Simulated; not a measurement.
# KCaF3 (Pm-3m): a soft mode frozen in, part 2 of 2

Wanted: the energy along a soft mode of KCaF3 (Pm-3m) and the structure at the end.

DFT PBEsol, scalar-relativistic, plane waves, PAW; PAW set soft_1.

So far. Step 5 (Energy along the mode, all amplitudes (two of the runs …): The lowest of the steps tried is at 0.45 Å, 19.6 meV/atom below the parent; the bottom of the well need not coincide with a step. Step 7 (The new phase in its own primitive cell): The largest force component left is 0.21 meV/Å and the pressure is -0.003 GPa, within the tolerances set. The cell now holds 16.58 Å³/atom. The relaxed cell has a = 6.192, c = 14.978 Å (conventional setting).

### Step 8. Modes of the new phase, k-mesh 6×6×6

A relaxed structure may still be a saddle point, so its zone-centre modes are computed. The response to a homogeneous field gives the Born charges and the dielectric tensor.

File input.yaml:

```yaml
crystal:
  lattice:
    - [3.0961567541, 1.7875669354, 4.9925171208]
    - [-3.0961567541, 1.7875669354, 4.9925171208]
    - [0.0, -3.5751338709, 4.9925171208]
  atoms:
    - { symbol: K, position: [0.75, 0.75, 0.75] }
    - { symbol: K, position: [0.25, 0.25, 0.25] }
    - { symbol: Ca, position: [0.5, 0.5, 0.5] }
    - { symbol: Ca, position: [0.0, 0.0, 0.0] }
    - { symbol: F, position: [0.3250498235, 0.75, 0.1749501765] }
    - { symbol: F, position: [0.6749501765, 0.25, 0.8250498235] }
    - { symbol: F, position: [0.8250498235, 0.6749501765, 0.25] }
    - { symbol: F, position: [0.1749501765, 0.3250498235, 0.75] }
    - { symbol: F, position: [0.75, 0.1749501765, 0.3250498235] }
    - { symbol: F, position: [0.25, 0.8250498235, 0.6749501765] }
kpoints:
  mp_grid: { grid: [6, 6, 6] }
hamiltonian:
  xc: pbesol
  pseudopotentials: { kind: paw, paw: { folder: soft_1 }, xc_functional: pbe }
scf:
  occupations: { method: fixed }
output:
  eigenvalues: true
phonons:
  method: dfpt
  dielectric: true
  rigid_motions: translations
```

On the command line:

```
dft run input.yaml --threads 4 --pin off --max-ram 10240MiB --backend cpu --events-out ev --progress --plain --runs-dir out
```

Run time: 6.4 min. Hardware: 4 threads of Arm Neoverse V1, shared host; peak memory 3.7 GiB.

This step gave:

```yaml
sum_rule_residual_before_enforcement: 8.00e-5 eV/Å²
miss_of_the_charge_sum_rule: 1.83e-5 e
point_group: -3m
highest_optical_mode_at_the_zone_centre_no_lo_to_term: 447.6 cm⁻¹
lowest_optical_zone_centre_mode: -40.7 cm⁻¹
mean_high_frequency_dielectric_constant: 2.108
largest_born_charge_third_of_the_trace: 2.335 e
top_of_the_zone_centre_spectrum_with_the_field: 482.7 cm⁻¹
```

Without the LO-TO term. Patterns of degenerate modes are one choice out of their space. Modes at Γ, with each element's share of the kinetic energy (negative means imaginary):

```
mode  frequency (cm⁻¹)  symmetry  K %  Ca %  F %
   1             -40.7        Eg   12     0   88
   2             -40.7        Eg   12     0   88
   3             -39.0       A2u   60     1   39
   4               0.0  acoustic   29    29   42
   5               0.0  acoustic   29    29   42
   6               0.0  acoustic   29    29   42
   7              30.4       A2g   88     0   12
   8              58.6        Eu   16     1   84
   9              58.6        Eu   16     1   84
  10             139.9        Eg   88     0   12
  11             139.9        Eg   88     0   12
  12             149.7       A1g    0     0  100
  13             153.1        Eu   55    11   33
  14             153.1        Eu   55    11   33
  15             174.1       A1u    0     4   96
  16             177.9       A2u   11    42   47
  17             193.3       A2g   12     0   88
  18             195.6        Eu    0    38   62
  19             195.6        Eu    0    38   62
  20             220.6        Eg    0     0  100
  21             220.6        Eg    0     0  100
  22             285.0       A1u    0    96    4
  23             293.8        Eu    0    94    6
  24             293.8        Eu    0    94    6
  25             345.1        Eg    0     0  100
  26             345.1        Eg    0     0  100
  27             374.3       A2u    0    27   73
  28             382.2        Eu    0    26   74
  29             382.2        Eu    0    26   74
  30             447.6       A2g    0     0  100
```

Displacements in mode 2 (-40.7 cm⁻¹), the largest set to 1:
```
K1  -0.27 -0.36  0.00
K2   0.27  0.36  0.00
Ca3  0.00  0.00  0.00
Ca4  0.00  0.00  0.00
F5  -0.33 -0.40  0.12
F6   0.33  0.40 -0.12
F7   0.31  0.62 -0.88
F8  -0.31 -0.62  0.88
F9  -0.51 -0.53 -1.00
F10  0.51  0.53  1.00
```

Displacements in mode 23 (293.8 cm⁻¹), the largest set to 1:
```
K1   0.00 -0.02  0.00
K2   0.00 -0.02  0.00
Ca3 -0.99  0.26  0.00
Ca4  1.00  0.23  0.00
F5  -0.12 -0.23 -0.02
F6  -0.12 -0.23 -0.02
F7   0.00 -0.03  0.04
F8   0.00 -0.03  0.04
F9   0.11 -0.22 -0.02
F10  0.11 -0.22 -0.02
```

Optical modes at the zone centre, without and with the macroscopic field of the longitudinal modes; each column is sorted by frequency, so a row need not hold one and the same mode. Modes with and without the field, by row:

```
rank among optical modes  no field (cm⁻¹)  q along (1, 0, 0) (cm⁻¹)  q along (0, 0, 1) (cm⁻¹)
                       1            -40.7                     -40.7                     -40.7
                       2            -40.7                     -40.7                     -40.7
                       3              -39                       -39                      30.4
                       4             30.4                      30.4                      58.6
                       5             58.6                      58.6                      58.6
                       6             58.6                      76.3                     110.4
                       7            139.9                     139.9                     139.9
                       8            139.9                     139.9                     139.9
                       9            149.7                     149.7                     149.7
                      10            153.1                     153.1                     153.1
                      11            153.1                     161.4                     153.1
                      12            174.1                     174.1                     174.1
                      13            177.9                     177.9                     193.3
                      14            193.3                     193.3                     195.6
                      15            195.6                     195.6                     195.6
                      16            195.6                     220.6                     209.6
                      17            220.6                     220.6                     220.6
                      18            220.6                     240.3                     220.6
                      19              285                       285                       285
                      20            293.8                     293.8                     293.8
                      21            293.8                       301                     293.8
                      22            345.1                     345.1                     345.1
                      23            345.1                     345.1                     345.1
                      24            374.3                     374.3                     382.2
                      25            382.2                     382.2                     382.2
                      26            382.2                     447.6                     447.6
                      27            447.6                     482.7                     472.6
```

Born charge (rows field, columns displacement) (e), principal values of the symmetric part by kind of site:

```csv
atom,atoms with these values,low,middle,high,mean
K1,2,1.12,1.20,1.20,1.17
Ca3,2,2.28,2.36,2.36,2.33
F5,6,-1.62,-0.98,-0.90,-1.17
```

In full for K1:

```
1.20 0.00 0.00
0.00 1.20 0.00
0.00 0.00 1.12
```

High-frequency dielectric tensor:

```
2.12 0.00 0.00
0.00 2.12 0.00
0.00 0.00 2.09
```

Transverse modes; imaginary modes are left out. Lines of the infrared spectrum (strongest = 100):

```
position (cm⁻¹)  label  relative intensity
             30    A2g                 0.0
             59     Eu                  11
            140     Eg                 0.0
            150    A1g                 0.0
            153     Eu                  15
            174    A1u                 0.0
            178    A2u                  10
            193    A2g                 0.0
            196     Eu                  46
            221     Eg                 0.0
            285    A1u                 0.0
            294     Eu                 9.3
            345     Eg                 0.0
            374    A2u                  52
            382     Eu                 100
            448    A2g                 0.0
```

Before it was imposed, the acoustic sum rule was missed by 8.0e-5 eV/Å² and the charge sum rule by 1.8e-5 e. Small misses are needed for a sound result but don't prove that mesh and cutoff are converged. The lowest optical mode is imaginary, 40.7i cm⁻¹, so the energy falls along it.

### Step 9. What came out

```json
{
  "unstable mode of the parent": "q = (-0.5, -0.5, -0.5), 97i cm⁻¹",
  "depth at the lowest point sampled": "19.6 meV/atom",
  "largest atomic shift at that point": "0.45 Å",
  "space group reached (within 0.01 Å)": "R-3c",
  "energy gained over the parent (first relaxation, on the mesh of the frozen mode)": "22.3 meV/atom",
  "volume per atom, phase reached": "16.6 Å³",
  "gap on the k-mesh, phase reached": "6.64 eV",
  "lowest optical zone-centre mode, phase reached": "-40.7 cm⁻¹",
  "highest optical mode at the zone centre (no LO-TO term), phase reached": "448 cm⁻¹"
}
```

What this shows: Along this mode the structure falls into R-3c, 22.3 meV/atom below the parent. At the parent's cell the well is 19.65 meV/atom deep on the steps tried, with its lowest point at a shift of 0.45 Å. Relaxing atoms and cell changes the gain by +2.65 meV/atom against the lowest step (energies at zero smearing). The new phase still has an imaginary mode at the zone centre of its cell, so it is a saddle point on the way to a lower structure. Of the 4 patterns followed to their end from this parent, this one ends 2.31 meV/atom above the lowest, Imma. Another end point lies within 1 meV/atom; how such a difference moves with mesh and cutoff was not tested. Each path keeps the symmetry of its pattern, so a lower phase may lie along a pattern not tried. The PAW files were made for PBE and serve the other functionals too.

[Logs are printed without paths, hosts, clocks, repeated set-up lines and the standing remarks that a program may print on its own settings, such as how far it seeks lower states.]

[Hosts, paths, dates, database ids (printed as entryN), source tags and the programs' standing remarks are cut or masked in the printed files.]
